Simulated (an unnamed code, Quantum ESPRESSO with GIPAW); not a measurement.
**Shieldings and field gradients in SrLi2SiO4**

What would the 29Si NMR spectrum of SrLi2SiO4 look like, and which site gives which line?

What was measured: 7Li isotropic shift 0.5842 ppm and 29Si isotropic shift -68 ppm, in “Reduced Local Symmetry in Lithium Compound Li2SrSiO4 Distinguished by an Eu3+ Spectroscopy Probe” (2019; PMC6702644). Shifts are on the scales named with the reference lines below.

Calculated with Quantum ESPRESSO with GIPAW 8.0dev (patched build); DFT, PBEsol, plane-wave PAW (pslibrary 1.0.0 recipes), scalar-relativistic, GIPAW; a patched development version of the program.

Most raw output is cut from this account.

## (1) The starting structure

It takes space group P3_121 (No. 152, trigonal). The conventional cell has a = 5.081 Å, b = 5.081 Å, c = 12.581 Å, α = 90.00°, β = 90.00°, γ = 120.00°. Nearest to Sr lie 8 O at 2.58 to 2.72 Å. Nearest to Si lie 4 O at 1.65 to 1.66 Å. Nearest to O lie 1 Si at 1.66 Å and 2 Li at 1.97 to 2.03 Å and 2 Sr at 2.58 to 2.68 Å. Nearest to O lie 1 Si at 1.65 Å and 2 Li at 1.98 to 2.02 Å and 2 Sr at 2.65 to 2.72 Å. Li has 4 O at 1.97 to 2.03 Å nearest. Farther neighbours and most contacts between anions are not listed.

The cell is a computed entry of the Materials Project.

This structure had its atoms relaxed beforehand (DFT, PBEsol, plane-wave PAW (pslibrary 1.0.0 recipes), Quantum ESPRESSO with GIPAW), starting from the database entry, since shieldings follow bond lengths closely.

## (2) The SCF step

The shielding is a linear response of the occupied states, which this run provides. It is converged far beyond what an energy needs, since the response uses the wavefunctions themselves. No empty states are asked for: the response is solved without them. The mesh has a spacing of 0.48 Å⁻¹ at most. The PAW files were made with ld1.x from the pslibrary 1.0.0 recipes, with GIPAW reconstruction switched on.

run_scf.py reads:

```python
from ase import Atoms
from ase.calculators.espresso import Espresso, EspressoProfile

atoms = Atoms(
    ['Sr', 'Sr', 'Sr', 'Si', 'Si', 'Si', 'O', 'O', 'O', 'O', 'O', 'O', 'O', 'O', 'O', 'O', 'O', 'O', 'Li', 'Li', 'Li', 'Li', 'Li', 'Li'],
    cell=[
        [5.08121365, 0.00000000, 0.00000000],
        [-2.54060682, 4.40046010, 0.00000000],
        [0.00000000, 0.00000000, 12.58122400],
    ],
    scaled_positions=[
        [0.00000000, 0.42273966, 0.16666667],
        [0.57726034, 0.57726034, 0.50000000],
        [0.42273966, -0.00000000, 0.83333333],
        [-0.00000000, 0.27558381, 0.66666667],
        [0.72441619, 0.72441619, 0.00000000],
        [0.27558381, 0.00000000, 0.33333333],
        [0.30590252, 0.23723470, 0.67144873],
        [0.76276530, 0.06866783, 0.00478206],
        [0.93133217, 0.69409748, 0.33811539],
        [0.23723470, 0.30590252, 0.32855127],
        [0.69409748, 0.93133217, 0.66188461],
        [0.06866783, 0.76276530, 0.99521794],
        [0.03820485, 0.48366124, 0.56038016],
        [0.51633876, 0.55454361, 0.89371349],
        [0.44545639, 0.96179515, 0.22704682],
        [0.48366124, 0.03820485, 0.43961984],
        [0.96179515, 0.44545639, 0.77295318],
        [0.55454361, 0.51633876, 0.10628651],
        [0.07223408, 0.40968688, 0.92078561],
        [0.59031312, 0.66254720, 0.25411894],
        [0.33745280, 0.92776592, 0.58745227],
        [0.40968688, 0.07223408, 0.07921439],
        [0.92776592, 0.33745280, 0.41254773],
        [0.66254720, 0.59031312, 0.74588106],
    ],
    pbc=True,
)
atoms.calc = Espresso(
    profile=EspressoProfile(command='mpirun -np 4 pw.x -nk 4', pseudo_dir='./'),
    pseudopotentials={
        'Sr': 'Sr.pbesol-spn-kjpaw_psl.1.0.0-gipaw.UPF',
        'Si': 'Si.pbesol-n-kjpaw_psl.1.0.0-gipaw.UPF',
        'O': 'O.pbesol-n-kjpaw_psl.1.0.0-gipaw.UPF',
        'Li': 'Li.pbesol-sl-kjpaw_psl.1.0.0-gipaw.UPF',
    },
    input_data={
        'control': {'calculation': 'scf', 'prefix': 'x', 'outdir': './tmp/'},
        'system': {'ecutwfc': 55, 'ecutrho': 330, 'nbnd': 66},
        'electrons': {'conv_thr': 1.0e-10, 'mixing_beta': 0.7, 'electron_maxstep': 100},
    },
    kpts=(3, 3, 2),
    koffset=(0, 0, 0),
)
print('energy', atoms.get_potential_energy(), 'eV')
```

ASE writes espresso.pwi from it and starts pw.x, whose log goes to espresso.pwo.

Run with:

```bash
$ python run_scf.py
```

It converged in 27 cycles to an estimated accuracy of 1e-10 Ry, on 6 irreducible k-points.

## (3) Shieldings

A uniform field breaks periodicity, so gipaw.x applies it as a wave of small q and takes the limit. It solves for the first-order states, builds the induced current and gets the field at each nucleus by Biot–Savart; the PAW spheres add what the smooth waves miss near the nuclei. pawproj makes the reconstruction use the PAW data sets' own projectors.

nmr.in reads:

```
&inputgipaw
  job = 'nmr'
  prefix = 'x'
  tmp_dir = './tmp/'
  restart_mode = 'from_scratch'
  verbosity = 'low'
  q_gipaw = 0.01
  spline_ps = .true.
  conv_threshold = 1.0d-11
  use_nmr_macroscopic_shape = .false.
  pawproj(1) = .true.
  pawproj(2) = .true.
  pawproj(3) = .true.
  pawproj(4) = .true.
/
```

Run with:

```bash
$ mpirun -np 4 gipaw.x -in nmr.in > nmr.out
```

The f-sum rule is met to 0.033 of 126.5 (0.03 %). Converged shieldings require that this miss be small, but a small miss does not prove them. gipaw.x warns that with these symmetry operations the susceptibility and the shape term are unreliable; the other terms are not touched.

From the symmetric part of each tensor, with principal values σ11 ≤ σ22 ≤ σ33: σ_iso is their mean, the span is σ33 − σ11 and the skew 3(σ_iso − σ22)/span. (gipaw.x prints an anisotropy in another convention.)

```
site  atom no.  atoms in cell  σ_iso (ppm)  span (ppm)   skew
  Sr         1              3         2797         180   0.34
  Si         4              3        381.8        12.2  -0.86
O(1)         7              6        126.3        61.2  -0.04
O(2)        13              6        134.3        36.9   0.98
  Li        19              6        78.58        5.65   0.46
```

The macroscopic shape term is switched off. For a spherical sample the valence susceptibility of this run would add about 8 ppm to every site, a rough estimate, since the susceptibility converges slowly and lacks part of the PAW terms, above all in hexagonal and trigonal cells. Differences within the crystal don't depend on it, but shieldings of different compounds can't be compared to better than a few ppm without it.

In this run the largest span among the lighter atoms is that of O(1) (site symmetry 1), with principal values 95.3, 127.1 and 156.5 ppm.

## (4) Electric field gradients

7Li, 17O and 87Sr have a quadrupole moment, which couples to the field gradient and broadens the lines. The gradient is a property of the ground-state density and needs no response; it is taken from a second code that counts the whole PAW charge. C_Q = eQV_zz/h, with Q = -0.0401 barn for 7Li, -0.02558 barn for 17O, 0.305 barn for 87Sr.

This step: DFT, PBEsol, plane-wave PAW, default files (PAW set soft_2), scalar-relativistic, field gradients (unnamed code), on the same atoms.

input.yaml reads:

```yaml
crystal:
  lattice:
    - [5.0812136483, 0.0, 0.0]
    - [-2.5406068242, 4.4004601015, 0.0]
    - [0.0, 0.0, 12.581224]
  atoms:
    - { symbol: Sr, position: [0.0, 0.4227396584, 0.16666667] }
    - { symbol: Sr, position: [0.5772603416, 0.5772603416, 0.5] }
    - { symbol: Sr, position: [0.4227396584, 0.0, 0.83333333] }
    - { symbol: Si, position: [0.0, 0.2755838111, 0.66666667] }
    - { symbol: Si, position: [0.7244161889, 0.7244161889, 0.0] }
    - { symbol: Si, position: [0.2755838111, 0.0, 0.33333333] }
    - { symbol: O, position: [0.3059025224, 0.2372346968, 0.6714487323] }
    - { symbol: O, position: [0.7627653032, 0.0686678256, 0.0047820623] }
    - { symbol: O, position: [0.9313321744, 0.6940974776, 0.3381153923] }
    - { symbol: O, position: [0.2372346968, 0.3059025224, 0.3285512677] }
    - { symbol: O, position: [0.6940974776, 0.9313321744, 0.6618846077] }
    - { symbol: O, position: [0.0686678256, 0.7627653032, 0.9952179377] }
    - { symbol: O, position: [0.0382048515, 0.4836612397, 0.5603801551] }
    - { symbol: O, position: [0.5163387603, 0.5545436119, 0.8937134851] }
    - { symbol: O, position: [0.4454563881, 0.9617951484, 0.2270468151] }
    - { symbol: O, position: [0.4836612397, 0.0382048516, 0.4396198449] }
    - { symbol: O, position: [0.9617951485, 0.4454563881, 0.7729531849] }
    - { symbol: O, position: [0.5545436119, 0.5163387603, 0.1062865149] }
    - { symbol: Li, position: [0.0722340821, 0.4096868808, 0.9207856106] }
    - { symbol: Li, position: [0.5903131192, 0.6625472014, 0.2541189406] }
    - { symbol: Li, position: [0.3374527986, 0.9277659179, 0.5874522706] }
    - { symbol: Li, position: [0.4096868808, 0.0722340821, 0.0792143894] }
    - { symbol: Li, position: [0.9277659179, 0.3374527986, 0.4125477294] }
    - { symbol: Li, position: [0.6625472014, 0.5903131192, 0.7458810594] }
kpoints:
  mp_grid: { grid: [4, 4, 2] }
scf:
  occupations: { method: fixed }
hamiltonian:
  xc: pbesol
  pseudopotentials: { kind: paw, frozen_core: stored }
output:
  forces: false
  stress: false
  efg: { quadrupole_moments_barn: { Sr: 0.305, O: -0.02558, Li: -0.0401 } }
```

Run with:

```bash
$ dft run input.yaml --threads 4 --pin off --max-ram 16384MiB --backend cpu --events-out ev --progress --plain --runs-dir out
```

The job ended after 4 s (4 threads; peak memory 0.77 GiB; 11 s of CPU time).

Among nuclei of half-integer spin the second-order effect is largest for 87Sr on Sr (spin 9/2, C_Q -41.35 MHz): at 9.4 T it moves the centre of gravity of the MAS line by -8675 ppm from δ_iso, and by a quarter of that at twice the field, by δ_Q = −(3/40)(C_Q/ν0)²(1 + η²/3)[I(I+1) − 3/4]/[I²(2I−1)²] × 10⁶ ppm with ν0 = 17.4 MHz. A line so broad is out of reach of MAS and is recorded static.

## (5) NMR parameters by site

A shielding is counted from the bare nucleus and a shift from a reference compound, with the opposite sign. Here the reference is a mean over several measured solids, with the slope held at one.

Reference lines, from the same functional and files: 29Si: δ = (325.7 − σ), zero at TMS, fitted to 9 measured values, from Al2Si2O5(OH)4, BaSiO3, CaAl2Si2H4O10, Li2Si2O5, LiAlSi2O6, Na2Si2O5 and SiO2, with a scatter of 0.95 ppm r.m.s. (this compound left out), with σ taken with the shape term of a sphere (8.0 ppm here); 7Li: δ = (87.45 − σ), zero at aqueous Li+, fitted to 8 measured values, from Li2CO3, Li2O, Li2S, Li2Si2O5, LiBr, LiCl, LiF and LiPF6, with a scatter of 0.96 ppm r.m.s., with σ taken with the shape term of a sphere (8.0 ppm here). Kinds of site that fitted badly were split off after the misses were seen, so the scatter is that of the points kept.

Covalently bonded atoms count as neighbours within 1.18 times the sum of their radii. Otherwise a cation's neighbours lie within 1.2 times its shortest bond (1.3 for large cations, each anion's radius taken off where they differ), and an anion's are the cations that count it.

```
site  atom no.  atoms in cell                      surroundings     bonds (Å)  δ_iso (ppm)  C_Q (MHz)   η_Q
  Sr         1              3                              SrO8  2.58 to 2.72            -      -41.3  0.56
  Si         4              3                          SiO4, Q0  1.65 to 1.66        -64.1          -     -
O(1)         7              6  non-bridging on Si; 5 neighbours  1.66 to 2.68            -      -2.62  0.19
O(2)        13              6  non-bridging on Si; 5 neighbours  1.65 to 2.72            -      -2.48  0.20
  Li        19              6                              LiO4  1.97 to 2.03         0.83      0.126  0.45
```

The 2 O sites spread over 8.0 ppm in shielding, from O(1) (least shielded) to O(2).

Simulated spectrum, 29Si MAS at 10 kHz, 23.5 T (198.9 MHz), lines broadened by 0.8 ppm; rigid lattice, with dipolar and J couplings left out: a single narrow line at -64.1 ppm.

Simulated spectrum, 7Li fast MAS, 14.1 T (233.3 MHz), central transition to second order, lines broadened by 0.5 ppm; rigid lattice, with dipolar and J couplings and satellite transitions left out: a single narrow line at 0.82 ppm.

## (6) Calculated and measured

```
                  quantity  site  measured  calculated  difference
 7Li isotropic shift (ppm)    Li    0.5842        0.83       +0.24
29Si isotropic shift (ppm)    Si       -68       -64.1        +3.9
```

## (7) What came out

| Quantity | Value |
| --- | --- |
| 29Si shift | -64.1 ppm |
| 7Li shift | 0.83 ppm |
| 7Li size of C_Q | 0.126 MHz |
| 17O shielding without shape term | 126.3, 134.3 ppm |
| 17O size of C_Q | 2.62, 2.48 MHz |
| 87Sr shielding without shape term | 2797 ppm |
| 87Sr size of C_Q | 41.35 MHz |

In words: 29Si has one site (SiO4, Q0), with isotropic shift -64.1 ppm. 7Li has one site (LiO4), with isotropic shift 0.83 ppm and C_Q 0.13 MHz. Verdict on the shifts: 7Li good, missed by 0.25 ppm at most, within the scatter of its line; 29Si poor, missed by 3.9 ppm at most, 4.1 times the scatter of its line. No sound run at another cutoff or mesh is at hand, so convergence rests on the f-sum rule and on experience with these files. The scalar-relativistic files are used with non-relativistic response operators, which weighs most on the heavy atoms' own shieldings. In PBE checks against another PAW code, field gradients made this way came out (cores as stored) 4 to 9 % larger on O (three silicas and corundum) and 6 % smaller on Al (corundum alone). This build of gipaw.x prints that it is not audited and that its numbers are no references by themselves. It also reports spline_ps as false although the input sets it; why was not traced. The field gradients use PAW files made for PBE. Without spin-orbit coupling, gradients at and beside the heavy atoms are unsure. The sphere term behind these shifts is unreliable in hexagonal and trigonal cells, by up to a few ppm. pw.x warned of eigenvalues not converged in some cycles of 1 ground-state run, which then met the threshold.

[Logs are printed without paths, hosts, clocks, repeated set-up lines and the standing remarks that a program may print on its own settings, such as how far it seeks lower states.]

[Hosts, paths, dates, database ids (printed as entryN), source tags and the programs' standing remarks are cut or masked in the printed files.]

[Where no reference line passes its bar on scatter, no shift is given, so a measured shift of this compound may stand uncompared.]
